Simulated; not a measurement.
**Charge state 0 of Sc_Sr in SrO (Fm-3m)**

Aim: the structure, spin and electronic states of Sc_Sr in SrO (Fm-3m) with charge 0. The model is a cell of 54 host atoms with 1 Sr taken out and 1 Sc put in.

Calculated with an electronic-structure code; plane-wave PAW DFT, r2SCAN; relaxation and single points of a defect supercell.

### Step 1. The starting structure

The cell holds 54 atoms: 26 Sr, 27 O and 1 Sc. Cell: a = 10.947 Å, b = 10.947 Å, c = 10.947 Å, α = 60.0°, β = 60.0°, γ = 60.0°. It derives from SrO (space group Fm-3m). Nearest the centre at fractional (0.500, 0.500, 0.500): Sc27 at 0.00 Å, O30 at 2.58 Å, O36 at 2.58 Å, O52 at 2.58 Å, O48 at 2.58 Å, O46 at 2.58 Å, O34 at 2.58 Å, Sr11 at 3.65 Å.

Screening for the image-charge correction: ε∞ = 3.86, ε0 = 21.43, computed on the host (DFPT, PBEsol, on the r2SCAN cell), and a cell off the functional's own equilibrium shifts the ionic part.

The cell's shortest repeat is 10.9 Å.

The total moment is held at 1 μB.

### Step 2. Relaxing the atoms, r2SCAN

Random displacements of about 0.05 Å break the site symmetry at the start, so that the relaxation can reach a distorted minimum if there is one. Forces are taken at one point at (¼, ¼, ¼). The electron count is odd, so at least one spin is unpaired; this run locks the moment at 1 μB.

Input file q0_M1.relax/input.yaml:

```yaml
crystal:
  lattice:
    - [0.0, 7.74040792, 7.74040792]
    - [7.74040792, 0.0, 7.74040792]
    - [7.74040792, 7.74040792, 0.0]
  atoms:
    - { symbol: Sr, position: [0.16666667, 0.16666667, 0.16666667] }
    - { symbol: O, position: [0.0, 0.0, 0.0] }
    - { symbol: Sr, position: [0.16666667, 0.16666667, 0.5] }
    - { symbol: O, position: [0.0, 0.0, 0.33333333] }
    - { symbol: Sr, position: [0.16666667, 0.16666667, 0.83333333] }
    - { symbol: O, position: [0.0, 0.0, 0.66666667] }
    - { symbol: Sr, position: [0.16666667, 0.5, 0.16666667] }
    - { symbol: O, position: [0.0, 0.33333333, 0.0] }
    - { symbol: Sr, position: [0.16666667, 0.5, 0.5] }
    - { symbol: O, position: [0.0, 0.33333333, 0.33333333] }
    - { symbol: Sr, position: [0.16666667, 0.5, 0.83333333] }
    - { symbol: O, position: [0.0, 0.33333333, 0.66666667] }
    - { symbol: Sr, position: [0.16666667, 0.83333333, 0.16666667] }
    - { symbol: O, position: [0.0, 0.66666667, 0.0] }
    - { symbol: Sr, position: [0.16666667, 0.83333333, 0.5] }
    - { symbol: O, position: [0.0, 0.66666667, 0.33333333] }
    - { symbol: Sr, position: [0.16666667, 0.83333333, 0.83333333] }
    - { symbol: O, position: [0.0, 0.66666667, 0.66666667] }
    - { symbol: Sr, position: [0.5, 0.16666667, 0.16666667] }
    - { symbol: O, position: [0.33333333, 0.0, 0.0] }
    - { symbol: Sr, position: [0.5, 0.16666667, 0.5] }
    - { symbol: O, position: [0.33333333, 0.0, 0.33333333] }
    - { symbol: Sr, position: [0.5, 0.16666667, 0.83333333] }
    - { symbol: O, position: [0.33333333, 0.0, 0.66666667] }
    - { symbol: Sr, position: [0.5, 0.5, 0.16666667] }
    - { symbol: O, position: [0.33333333, 0.33333333, 0.0] }
    - { symbol: Sc, position: [0.5, 0.5, 0.5], spin: 1.0 }
    - { symbol: O, position: [0.33333333, 0.33333333, 0.33333333] }
    - { symbol: Sr, position: [0.5, 0.5, 0.83333333] }
    - { symbol: O, position: [0.33333333, 0.33333333, 0.66666667] }
    - { symbol: Sr, position: [0.5, 0.83333333, 0.16666667] }
    - { symbol: O, position: [0.33333333, 0.66666667, 0.0] }
    - { symbol: Sr, position: [0.5, 0.83333333, 0.5] }
    - { symbol: O, position: [0.33333333, 0.66666667, 0.33333333] }
    - { symbol: Sr, position: [0.5, 0.83333333, 0.83333333] }
    - { symbol: O, position: [0.33333333, 0.66666667, 0.66666667] }
    - { symbol: Sr, position: [0.83333333, 0.16666667, 0.16666667] }
    - { symbol: O, position: [0.66666667, 0.0, 0.0] }
    - { symbol: Sr, position: [0.83333333, 0.16666667, 0.5] }
    - { symbol: O, position: [0.66666667, 0.0, 0.33333333] }
    - { symbol: Sr, position: [0.83333333, 0.16666667, 0.83333333] }
    - { symbol: O, position: [0.66666667, 0.0, 0.66666667] }
    - { symbol: Sr, position: [0.83333333, 0.5, 0.16666667] }
    - { symbol: O, position: [0.66666667, 0.33333333, 0.0] }
    - { symbol: Sr, position: [0.83333333, 0.5, 0.5] }
    - { symbol: O, position: [0.66666667, 0.33333333, 0.33333333] }
    - { symbol: Sr, position: [0.83333333, 0.5, 0.83333333] }
    - { symbol: O, position: [0.66666667, 0.33333333, 0.66666667] }
    - { symbol: Sr, position: [0.83333333, 0.83333333, 0.16666667] }
    - { symbol: O, position: [0.66666667, 0.66666667, 0.0] }
    - { symbol: Sr, position: [0.83333333, 0.83333333, 0.5] }
    - { symbol: O, position: [0.66666667, 0.66666667, 0.33333333] }
    - { symbol: Sr, position: [0.83333333, 0.83333333, 0.83333333] }
    - { symbol: O, position: [0.66666667, 0.66666667, 0.66666667] }
  host:
    repeats: [3, 3, 3]
    atoms:
      - { symbol: Sr, position: [0.5, 0.5, 0.5] }
      - { symbol: O, position: [0.0, 0.0, 0.0] }
basis:
  ecutwfc: 500
  xc_grid: 2
hamiltonian:
  xc: r2scan
  pseudopotentials: { kind: paw, paw: { folder: soft_1 } }
kpoints:
  mp_grid: { grid: [1, 1, 1], shift: [0.25, 0.25, 0.25] }
magnetization:
  spin_polarized: true
  initial_magnetization: 1
  spin_locking: { lock_magnetization: hard }
scf:
  occupations: { method: fixed }
  max_iter: 100
output:
  forces: true
  charged_corrections:
    epsilon: 3.86
    static_epsilon: 21.43
    defect_position: [0.5, 0.5, 0.5]
relax:
  f_tol: 0.02
  max_steps: 80
  random_displacement: { amplitude: 0.05, seed: 7682 }
checkpoint:
  write: "../q0_M1.relax.run"
  compress: false
  write_wavefunctions: true
  write_every: 100000
```

The run is started by

```
dft run input.yaml --threads 4 --pin off --max-ram 15073MiB --backend cpu --events-out ev --progress --plain --runs-dir out
```

Numbers of over 12 decimals in the logs are rounded to 6 here.

Log:

```text
[... repeated set-up lines and file paths are left out, and long positions are rounded to six places ...]
Warning: This run holds its total moment fixed (magnetization.spin_locking.lock_magnetization: hard) and mixes its density by anderson or broyden (scf.mixing.algorithm, typed or taken by auto). [...]
Engine: dft, x86_64-unknown-linux-gnu
Pseudopotentials: kind: paw
Pseudopotential: Sr, paw, valence charge 10, recommended cutoff 500 eV (meta_gga), soft_1/Sr.paw
Pseudopotential: O, paw, valence charge 6, recommended cutoff 500 eV (meta_gga), soft_1/O.paw
Pseudopotential: Sc, paw, valence charge 11, recommended cutoff 500 eV (meta_gga), soft_1/Sc.paw
Functional definition: r2SCAN
  parameter k0 = 0.174
  parameter k1 = 0.065
  parameter a1 = 4.9479
  exchange = r2scan_x(k0 = k0, k1 = k1, a1 = a1)
  correlation = r2scan_c
Crystal: 54 atoms, lattice volume = 927.516 Å³
Basis set: ecut = 500 eV, 23505 PW (Γ), exchange–correlation on 160×160×160 points (8 copies of the dense FFT grid, shifted against one another)
Bands: 271, of which v1, the nominal top of the filled ones, is band 217 counted from 1 (216 counted from 0)
Symmetry: 1 space group operations
k-points: 1
Non-local potential: Sr, projectors of the file, l = 0: 3, l = 1: 2, l = 2: 2
Non-local potential: O, projectors of the file, l = 0: 2, l = 1: 2, l = 2: 1
Non-local potential: Sc, projectors of the file, l = 0: 3, l = 1: 2, l = 2: 3, l = 3: 1
PAW form: soft (Blöchl's): semilocal exchange-correlation on the pseudo side does not see the compensation charge
PAW frozen core: Sr, regenerated for the run's functional (the file was generated under x = pbe(κ = 0.804, μ = 0.219515), c = pbe(β = 0.066725))
PAW frozen core: O, regenerated for the run's functional (the file was generated under x = pbe(κ = 0.804, μ = 0.219515), c = pbe(β = 0.066725))
PAW frozen core: Sc, regenerated for the run's functional (the file was generated under x = pbe(κ = 0.804, μ = 0.219515), c = pbe(β = 0.066725))
PAW one-centre angular grid: Sr, 302 points (default); XC on 160 Gauss nodes
PAW one-centre angular grid: O, 302 points (default); XC on 160 Gauss nodes
PAW one-centre angular grid: Sc, 590 points (default); XC on 224 Gauss nodes
Initial density: superposition of atomic densities (chi_scale 0.1, normalization cell, long waves kept (reshape's long-wave potential 0.09 eV rms))
Starting moments: Σ|m| = 1 μB on 1 of 54 sites
Initial wavefunctions: pseudopotential atomic-orbital guess
Functional: x = r2scan, c = r2scan; τ floored in thin density (d = 2e-4 eV/Å³)
SCF iter   1: F=—  HF=-110015.461797 eV  |F-HF|=—  |Δ(HF+E_count)|=         —  Δρ=3.91e-2 (↑3.91e-2 ↓3.75e-2)  dr2=4.77e1  dr2_τ=4.93e-1  dr2_m=5.14e-1  M=1.000 μB ∫|m|=1.151 μB  β_m=1.20  ethr=3.10e-3  ⟨swp⟩=8.0  Hψ=2242  notcnv=0  defer=106
preconditioner: auto → Resta (q_TF=auto, 2.403 Å⁻¹)  ε∞=3.2  [insulator: Δε(μ)=0.015 eV  Ē_g=15.708 eV  n_scr=228 (ndim 8)  ℏωp=23.5 eV  f_vac=0.000  ε∞_Penn≈3.2]
spin=Collinear: Resta preconditioning applied to the charge; magnetization (m = ρ↑ − ρ↓) channel mixes plain (no charge-response kernel on spin).
SCF iter   2: F=—  HF=-110011.847733 eV  |F-HF|=—  |Δ(HF+E_count)|=    3.61e0  Δρ=1.68e-2 (↑1.68e-2 ↓1.66e-2)  dr2=1.05e1  dr2_τ=1.79e-1  dr2_m=1.36e-1  M=1.000 μB ∫|m|=1.182 μB  β_m=1.20  ethr=3.10e-3  ⟨swp⟩=8.0  Hψ=1586  notcnv=0  defer=102  κ⁻¹=1.0e0(r=1)
SCF iter   3: F=—  HF=-110012.698448 eV  |F-HF|=—  |Δ(HF+E_count)|=   8.51e-1  Δρ=1.15e-2 (↑1.15e-2 ↓1.04e-2)  dr2=4.88e0  dr2_τ=4.08e-2  dr2_m=2.05e-2  M=1.000 μB ∫|m|=1.159 μB  β_m=1.20  ethr=2.42e-3  ⟨swp⟩=4.5  Hψ=979  notcnv=0  defer=104  κ⁻¹=5.6e-2(r=2)
SCF iter   4: F=—  HF=-110013.595502 eV  |F-HF|=—  |Δ(HF+E_count)|=   8.97e-1  Δρ=6.81e-3 (↑6.03e-3 ↓6.81e-3)  dr2=1.62e0  dr2_τ=1.41e-2  dr2_m=2.11e-2  M=1.000 μB ∫|m|=1.125 μB  β_m=1.20  ethr=1.13e-3  ⟨swp⟩=5.0  Hψ=1285  notcnv=0  defer=104  κ⁻¹=2.8e-2(r=3)
SCF iter   5: F=—  HF=-110014.080495 eV  |F-HF|=—  |Δ(HF+E_count)|=   4.85e-1  Δρ=3.15e-3 (↑3.15e-3 ↓2.63e-3)  dr2=2.77e-1  dr2_τ=3.63e-3  dr2_m=5.34e-3  M=1.000 μB ∫|m|=1.113 μB  β_m=1.20  ethr=3.75e-4  ⟨swp⟩=5.5  Hψ=912  notcnv=0  defer=105  κ⁻¹=3.3e-3(r=4)
SCF iter   6: F=—  HF=-110014.097959 eV  |F-HF|=—  |Δ(HF+E_count)|=   1.75e-2  Δρ=1.80e-3 (↑1.80e-3 ↓1.60e-3)  dr2=7.09e-2  dr2_τ=1.02e-3  dr2_m=7.06e-4  M=1.000 μB ∫|m|=1.118 μB  β_m=1.20  ethr=6.39e-5  ⟨swp⟩=8.0  Hψ=1046  notcnv=0  defer=105  κ⁻¹=1.0e-3(r=5)
SCF iter   7: F=—  HF=-110014.117082 eV  |F-HF|=—  |Δ(HF+E_count)|=   1.91e-2  Δρ=1.10e-3 (↑1.10e-3 ↓8.93e-4)  dr2=2.58e-2  dr2_τ=3.03e-4  dr2_m=3.39e-4  M=1.000 μB ∫|m|=1.115 μB  β_m=1.20  ethr=1.64e-5  ⟨swp⟩=8.5  Hψ=916  notcnv=0  defer=105  κ⁻¹=1.5e-4(r=6)
SCF iter   8: F=—  HF=-110014.123702 eV  |F-HF|=—  |Δ(HF+E_count)|=   6.62e-3  Δρ=7.34e-4 (↑7.34e-4 ↓5.54e-4)  dr2=8.31e-3  dr2_τ=6.10e-5  dr2_m=1.43e-4  M=1.000 μB ∫|m|=1.111 μB  β_m=1.20  ethr=5.96e-6  ⟨swp⟩=6.5  Hψ=907  notcnv=0  defer=105  κ⁻¹=7.5e-5(r=7)
SCF iter   9: F=—  HF=-110014.128625 eV  |F-HF|=—  |Δ(HF+E_count)|=   4.92e-3  Δρ=5.80e-4 (↑5.80e-4 ↓4.18e-4)  dr2=5.02e-3  dr2_τ=1.77e-5  dr2_m=7.27e-5  M=1.000 μB ∫|m|=1.111 μB  β_m=1.20  ethr=1.92e-6  ⟨swp⟩=4.0  Hψ=1008  notcnv=0  defer=105  κ⁻¹=8.4e-6(r=8)
SCF iter  10: F=—  HF=-110014.131500 eV  |F-HF|=—  |Δ(HF+E_count)|=   2.88e-3  Δρ=3.91e-4 (↑3.91e-4 ↓2.48e-4)  dr2=2.18e-3  dr2_τ=9.52e-6  dr2_m=6.59e-5  M=1.000 μB ∫|m|=1.112 μB  β_m=1.20  ethr=1.16e-6  ⟨swp⟩=4.5  Hψ=900  notcnv=0  defer=105  κ⁻¹=2.8e-5(r=8)
SCF iter  11: F=—  HF=-110014.133328 eV  |F-HF|=—  |Δ(HF+E_count)|=   1.83e-3  Δρ=3.18e-4 (↑3.18e-4 ↓1.78e-4)  dr2=1.27e-3  dr2_τ=8.46e-6  dr2_m=5.59e-5  M=1.000 μB ∫|m|=1.112 μB  β_m=1.20  ethr=5.03e-7  ⟨swp⟩=4.5  Hψ=900  notcnv=0  defer=105  κ⁻¹=3.7e-5(r=8)
SCF iter  12: F=—  HF=-110014.133728 eV  |F-HF|=—  |Δ(HF+E_count)|=   4.01e-4  Δρ=3.04e-4 (↑3.04e-4 ↓1.79e-4)  dr2=1.21e-3  dr2_τ=6.56e-6  dr2_m=4.11e-5  M=1.000 μB ∫|m|=1.111 μB  β_m=1.20  ethr=2.92e-7  ⟨swp⟩=3.5  Hψ=941  notcnv=0  defer=105  κ⁻¹=1.1e-5(r=8)
SCF iter  13: F=—  HF=-110014.134574 eV  |F-HF|=—  |Δ(HF+E_count)|=   8.46e-4  Δρ=2.88e-4 (↑2.88e-4 ↓1.73e-4)  dr2=1.12e-3  dr2_τ=5.14e-6  dr2_m=3.32e-5  M=1.000 μB ∫|m|=1.112 μB  β_m=1.20  ethr=2.79e-7  ⟨swp⟩=4.5  Hψ=945  notcnv=0  defer=105  κ⁻¹=7.2e-5(r=8)
SCF iter  14: F=—  HF=-110014.135473 eV  |F-HF|=—  |Δ(HF+E_count)|=   9.00e-4  Δρ=2.47e-4 (↑2.47e-4 ↓1.60e-4)  dr2=8.84e-4  dr2_τ=3.63e-6  dr2_m=2.40e-5  M=1.000 μB ∫|m|=1.113 μB  β_m=1.20  ethr=2.58e-7  ⟨swp⟩=5.0  Hψ=1654  notcnv=0  defer=105  κ⁻¹=1.4e-4(r=8)
[...]
SCF iter   3: F=—  HF=-110015.417383 eV  |F-HF|=—  |Δ(HF+E_count)|=   5.16e-4  Δρ=1.63e-4 (↑1.63e-4 ↓1.60e-4)  dr2=9.82e-4  dr2_τ=1.10e-5  dr2_m=8.26e-7  M=1.000 μB ∫|m|=1.160 μB  β_m=1.20  ethr=6.84e-7  ⟨swp⟩=2.0  Hψ=722  notcnv=0  defer=104  κ⁻¹=3.7e-2(r=2)
SCF iter   4: F=—  HF=-110015.417276 eV  |F-HF|=—  |Δ(HF+E_count)|=   1.07e-4  Δρ=6.68e-5 (↑6.46e-5 ↓6.68e-5)  dr2=1.54e-4  dr2_τ=1.94e-6  dr2_m=1.62e-7  M=1.000 μB ∫|m|=1.160 μB  β_m=1.20  ethr=2.27e-7  ⟨swp⟩=2.5  Hψ=811  notcnv=0  defer=104  κ⁻¹=2.9e-3(r=3)
SCF iter   5: F=—  HF=-110015.417327 eV  |F-HF|=—  |Δ(HF+E_count)|=   5.04e-5  Δρ=3.10e-5 (↑2.87e-5 ↓3.10e-5)  dr2=3.40e-5  dr2_τ=3.81e-7  dr2_m=2.63e-7  M=1.000 μB ∫|m|=1.160 μB  β_m=1.20  ethr=3.56e-8  ⟨swp⟩=2.0  Hψ=836  notcnv=0  defer=102  κ⁻¹=6.2e-4(r=4)
SCF iter   6: F=—  HF=-110015.419058 eV  |F-HF|=—  |Δ(HF+E_count)|=   1.73e-3  Δρ=1.42e-5 (↑1.35e-5 ↓1.42e-5)  dr2=6.26e-6  dr2_τ=8.91e-8  dr2_m=1.22e-7  M=1.000 μB ∫|m|=1.160 μB  β_m=1.20  ethr=7.85e-9  ⟨swp⟩=2.0  Hψ=819  notcnv=0  defer=93  κ⁻¹=1.6e-4(r=5)
SCF iter   7: F=—  HF=-110015.419059 eV  |F-HF|=—  |Δ(HF+E_count)|=   1.26e-6  Δρ=8.11e-6 (↑8.11e-6 ↓7.60e-6)  dr2=1.82e-6  dr2_τ=2.11e-8  dr2_m=1.27e-8  M=1.000 μB ∫|m|=1.160 μB  β_m=1.20  ethr=1.44e-9  ⟨swp⟩=2.0  Hψ=872  notcnv=0  defer=93  κ⁻¹=3.3e-5(r=6)
SCF iter   8: F=—  HF=-110015.419060 eV  |F-HF|=—  |Δ(HF+E_count)|=   2.36e-7  Δρ=5.31e-6 (↑5.31e-6 ↓5.27e-6)  dr2=7.94e-7  dr2_τ=8.49e-9  dr2_m=4.03e-9  M=1.000 μB ∫|m|=1.160 μB  β_m=1.20  ethr=4.21e-10  ⟨swp⟩=2.0  Hψ=864  notcnv=0  defer=93  κ⁻¹=1.3e-5(r=7)
SCF iter   9: F=—  HF=-110015.419060 eV  |F-HF|=—  |Δ(HF+E_count)|=   2.39e-7  Δρ=2.06e-6 (↑2.06e-6 ↓1.48e-6)  dr2=9.56e-8  dr2_τ=1.68e-9  dr2_m=9.58e-9  M=1.000 μB ∫|m|=1.160 μB  β_m=1.20  ethr=2.31e-11  ⟨swp⟩=3.5  Hψ=2026  notcnv=0  κ⁻¹=2.2e-6(r=8)
SCF iter  10: F=—  HF=-110015.419060 eV  |F-HF|=—  |Δ(HF+E_count)|=   8.00e-9  Δρ=1.12e-6 (↑1.12e-6 ↓9.21e-7)  dr2=2.32e-8  dr2_τ=5.20e-10  dr2_m=1.43e-9  M=1.000 μB ∫|m|=1.160 μB  β_m=1.20  ethr=2.21e-11  ⟨swp⟩=3.5  Hψ=1417  notcnv=0  κ⁻¹=1.7e-5(r=8)
SCF iter  11: F=-110015.419060 eV  HF=-110015.419060 eV  |F-HF|=1.47e-9  |Δ(HF+E_count)|=   1.50e-9  Δρ=8.18e-7 (↑8.18e-7 ↓6.64e-7)  dr2=1.15e-8  dr2_τ=2.56e-10  dr2_m=3.66e-10  M=1.000 μB ∫|m|=1.160 μB  ethr=5.36e-12  ⟨swp⟩=3.5  Hψ=1407  notcnv=0
SCF 9 converged in 11 iterations: F = -110015.419060 eV  dr2 = 1.15e-8
relax step   9: F+E_penalty+E_count = -110015.41905981 eV  Δ(F+E_penalty+E_count) = -6.609e-4 eV  max|allowed force component| = 7.363e-3 eV/Å  Δτ_max = 0.0101 Å  (11 SCF iters, accepted)
NSCF: frozen V_eff on 1 k-points
the band table was solved once a step of the walk had ended and its energy, with any forces and stress, was formed, with the checks that follow a solve (2879 applications of the Hamiltonian). They found nothing against the state; [...]
iter 1 solved again at ethr=2.66e-12 eV; its pass at ethr=3.10e-3 eV (dr2=1.15e-8 eV) is discarded
SCF iter   1: F=—  HF=-110015.419060 eV  |F-HF|=—  |Δ(HF+E_count)|=         —  Δρ=8.17e-7 (↑8.17e-7 ↓6.63e-7)  dr2=1.14e-8  dr2_τ=2.56e-10  dr2_m=3.66e-10  M=1.000 μB ∫|m|=1.160 μB  β_m=1.20  ethr=2.66e-12  ⟨swp⟩=2.0  Hψ=1799  notcnv=0
SCF iter   2: F=-110015.419060 eV  HF=-110015.419060 eV  |F-HF|=1.03e-9  |Δ(HF+E_count)|=   1.69e-9  Δρ=6.02e-7 (↑6.02e-7 ↓5.27e-7)  dr2=7.73e-9  dr2_τ=1.32e-10  dr2_m=5.95e-11  M=1.000 μB ∫|m|=1.160 μB  ethr=2.64e-12  ⟨swp⟩=2.5  Hψ=984  notcnv=0
SCF 10 converged in 2 iterations: F = -110015.419060 eV  dr2 = 7.73e-9
NSCF: frozen V_eff on 1 k-points
the band table was solved once a step of the walk had ended and its energy, with any forces and stress, was formed, with the checks that follow a solve (1927 applications of the Hamiltonian). They found nothing against the state; [...]
SCF converged after 2 iterations
Stability not checked: this state was not tested for a lower state beside it, because the mixer in use, unlike msr1, does not test its closes by its own steps (another_mixer; see scf.mixing.algorithm and scf.lower_state_search)
Magnetization: 1.0000 μB (217.0000 up, 216.0000 down)
Absolute magnetization: 1.1535 μB (∫|ρ↑−ρ↓|, with the PAW one-centre terms)
Spin contamination: 0.0005 ħ² per cell (⟨S²⟩ above its minimum at these occupations)
Per-site moments (μB) at R_I (Å): [(0.00596676, 1.062971), (-0.00196336, 1.054926), (0.00682203, 1.065138), [... 51 left out ...]
Free energy (F): -110015.419060 eV
Harris-Foulkes:  -110015.419060 eV  (|F-HF|=1.03e-9)
Internal energy: -110015.419060 eV  (E = F + TS)
E sigma→0 (E₀):  -110015.419060 eV
Fermi energy:    11.544496 (↑ 11.544496, ↓ 7.382275) eV
--- Per-component energies (eV) ---
  E_band       = -2060.177832
  E_kinetic    = 10910.993283
  E_local      = -24453.869971  (includes V_loc(G=0)·N_el)
  E_nonlocal   = 7576.348547
  E_hartree    = 6687.551969
  E_xc         = -6340.721426
  E_vxc        = -7385.247077  (∫ρ·V_xc dr)
  E_paw        = -75944.225793  (= ΣΔE_a)
  E_vpaw       = -2508.992776  (= ΣTr[D̂ρ^β])
  E_aug_tail   = 0.007362  (compensation charges beyond the density's cutoff)
  E_vtau       = 425.478430  (kinetic-family band-sum trace: ∫τ·v_τ [+ j·A + Jᵃ·Aᵃ] dr)
  E_ewald      = -28446.605188
  E_core_change = -4.897843  (= ΣΔE_core)
  E_smearing   = -0.000000  (= −TS)
  E_closure    = 0.000000  (closes the sum)
  Σ components = -110015.419060   (vs F -110015.419060, Δ=0.00e0)
--- Forces (eV/Å), atoms counted from 1 ---
  atom   1  Sr    -0.00070001    -0.00213787    -0.00120416
  atom   2  O      0.00012368    -0.00091958     0.00203705
  [... 6 atoms left out ...]
  atom   9  Sr    -0.00179195    -0.00163458    -0.00057731
  [... 1 atom left out ...]
  atom  11  Sr     0.00039025     0.00424069     0.00155757
  [... 3 atoms left out ...]
  atom  15  Sr    -0.00109898    -0.00042575     0.00462235
  [... 11 atoms left out ...]
  atom  27  Sc    -0.00201447    -0.00095400    -0.00257897
  [... 2 atoms left out ...]
  atom  30  O      0.00220179    -0.00432567     0.00235870
  [... 3 atoms left out ...]
  atom  34  O      0.00172437     0.00537460    -0.00505473
  [... 1 atom left out ...]
  atom  36  O     -0.00429517    -0.00096918    -0.00243512
  [... 9 atoms left out ...]
  atom  46  O      0.00460662     0.00156468     0.00247351
  [... 1 atom left out ...]
  atom  48  O     -0.00183055    -0.00705427     0.00486729
  [... 3 atoms left out ...]
  atom  52  O     -0.00111819     0.00365901     0.00049751
  [... 2 atoms left out ...]
  max |Σ_I F_I| component: 5.67e-3 eV/Å
--- Band table (eV) ---
  k-point 0 ↑: bands = ["-42.0061", "-26.1079", "-26.0841", "-26.0340", [... 263 left out ...] "15.2604", "15.3382", "15.5043", "15.5244"]
  k-point 0 ↓: bands = ["-41.8881", "-26.0957", "-26.0730", "-26.0197", [... 263 left out ...] "15.2881", "15.3650", "15.5366", "15.5492"]
--- Relaxed structure (9 steps of the walk, 8 accepted, 0 SCFs on fresh bases) ---
  F+E_penalty+E_count = -110015.41905981 eV   max|allowed force component| = 7.363e-3 eV/Å
  atoms:
    - { symbol: Sr, position: [0.166746, 0.167111, 0.166690] }
    - { symbol: O, position: [-0.000107, 0.000210, -0.000267] }
    [... 6 atoms left out ...]
    - { symbol: Sr, position: [0.169544, 0.500572, 0.499689] }
    [... 1 atom left out ...]
    - { symbol: Sr, position: [0.170182, 0.500041, 0.829940] }
    [... 3 atoms left out ...]
    - { symbol: Sr, position: [0.169473, 0.830469, 0.499764] }
    [... 11 atoms left out ...]
    - { symbol: Sc, position: [0.499879, 0.500355, 0.499633] }
    [... 2 atoms left out ...]
    - { symbol: O, position: [0.354109, 0.354192, 0.645140] }
    [... 3 atoms left out ...]
    - { symbol: O, position: [0.351395, 0.648467, 0.351760] }
    [... 1 atom left out ...]
    - { symbol: O, position: [0.352213, 0.648537, 0.647105] }
    [... 9 atoms left out ...]
    - { symbol: O, position: [0.647590, 0.351961, 0.352278] }
    [... 1 atom left out ...]
    - { symbol: O, position: [0.648566, 0.351885, 0.647798] }
    [... 3 atoms left out ...]
    - { symbol: O, position: [0.645544, 0.646159, 0.354425] }
    [... 2 atoms left out ...]
```

Run time: 3.8 min. Hardware: 4 threads of Intel Xeon 6975P-C (Granite Rapids), shared host; peak memory 3.9 GiB; 15 min of CPU time.

(Continued in part 2 of 2.)

[Logs are printed without paths, hosts, clocks, repeated set-up lines and the standing remarks that a program may print on its own settings, such as how far it seeks lower states.]

[Hosts, paths, dates, database ids (printed as entryN), source tags and the programs' standing remarks are cut or masked in the printed files.]

[A defect's name tells the site on which it was built; relaxed atoms can leave that site.]

[For some hosts the program warned that the k-mesh of the response run may be too coarse for force constants and the static dielectric constant; such warnings are not shown here.]
